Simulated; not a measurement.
## GeS (Pnma): least direct gap against volume

The cell of GeS (Pnma) is scaled evenly and the response computed anew at each volume, on one mesh. The atoms keep their fractional positions.

Cell: a, b, c = 10.481, 3.646, 4.299 Å (primitive vectors), 8 atoms.

Method: PBEsol, independent particles, k-mesh 2×6×6 with interpolation inside its cells, Gaussian parameter 0.1 eV.

Launch of the response step: `dft run input.yaml --threads 4 --pin off --max-ram 8192MiB --backend cpu --events-out ev --progress --plain --runs-dir out`. The series took 14.8 min in all, on 4 threads of Intel(R) Xeon(R) Processor @ 2.50GHz (Skylake/Cascade Lake), on a shared host.

```
V/V₀  V (Å³, primitive cell)  least direct gap (eV)
0.94                  154.42                 0.9103
0.96                  157.71                 0.9613
0.98                  161.00                 1.0089
1.00                  164.28                 1.0532
1.02                  167.57                      ?
1.04                  170.85                 1.1324
1.06                  174.14                 1.1675
```

For small changes the quantity should be close to linear in ln V.

Working, on the rows shown:

| x = ln(V/V₀) | y = least direct gap |
| --- | --- |
| -0.0618754 | 0.9103 |
| -0.040822 | 0.9613 |
| -0.0202027 | 1.0089 |
| 0 | 1.0532 |
| 0.0392207 | 1.1324 |
| 0.0582689 | 1.1675 |

Means: x̄ = -0.0042351, ȳ = 1.0389. Σ(x − x̄)(y − ȳ) = 0.02289, Σ(x − x̄)² = 0.01073. Slope = 0.02289 / 0.01073 = 2.134; intercept = ȳ − slope · x̄ = 1.048. The line misses the rows shown by at most 0.0056 eV.

**Question.** Fill in the last column of the withheld row.

**Answer.** At x = 0.019803 the line gives y = 1.0902 eV. The run gave 1.0943 eV, so the interpolation is off by 0.0041 eV, 1.6 % of the range in the table.

Between the rows on either side of x = 0 the slope is (1.0943 − 1.0089) / (0.019803 − (-0.020203)) = 2.135. That is a volume deformation potential of 2.1 eV: the least direct gap on this mesh narrows by 21 meV for each per cent of compression. PBEsol gaps are as a rule too small. Spin-orbit coupling is left out.

[Logs are printed without paths, hosts, clocks, repeated set-up lines and the standing remarks that a program may print on its own settings, such as how far it seeks lower states.]
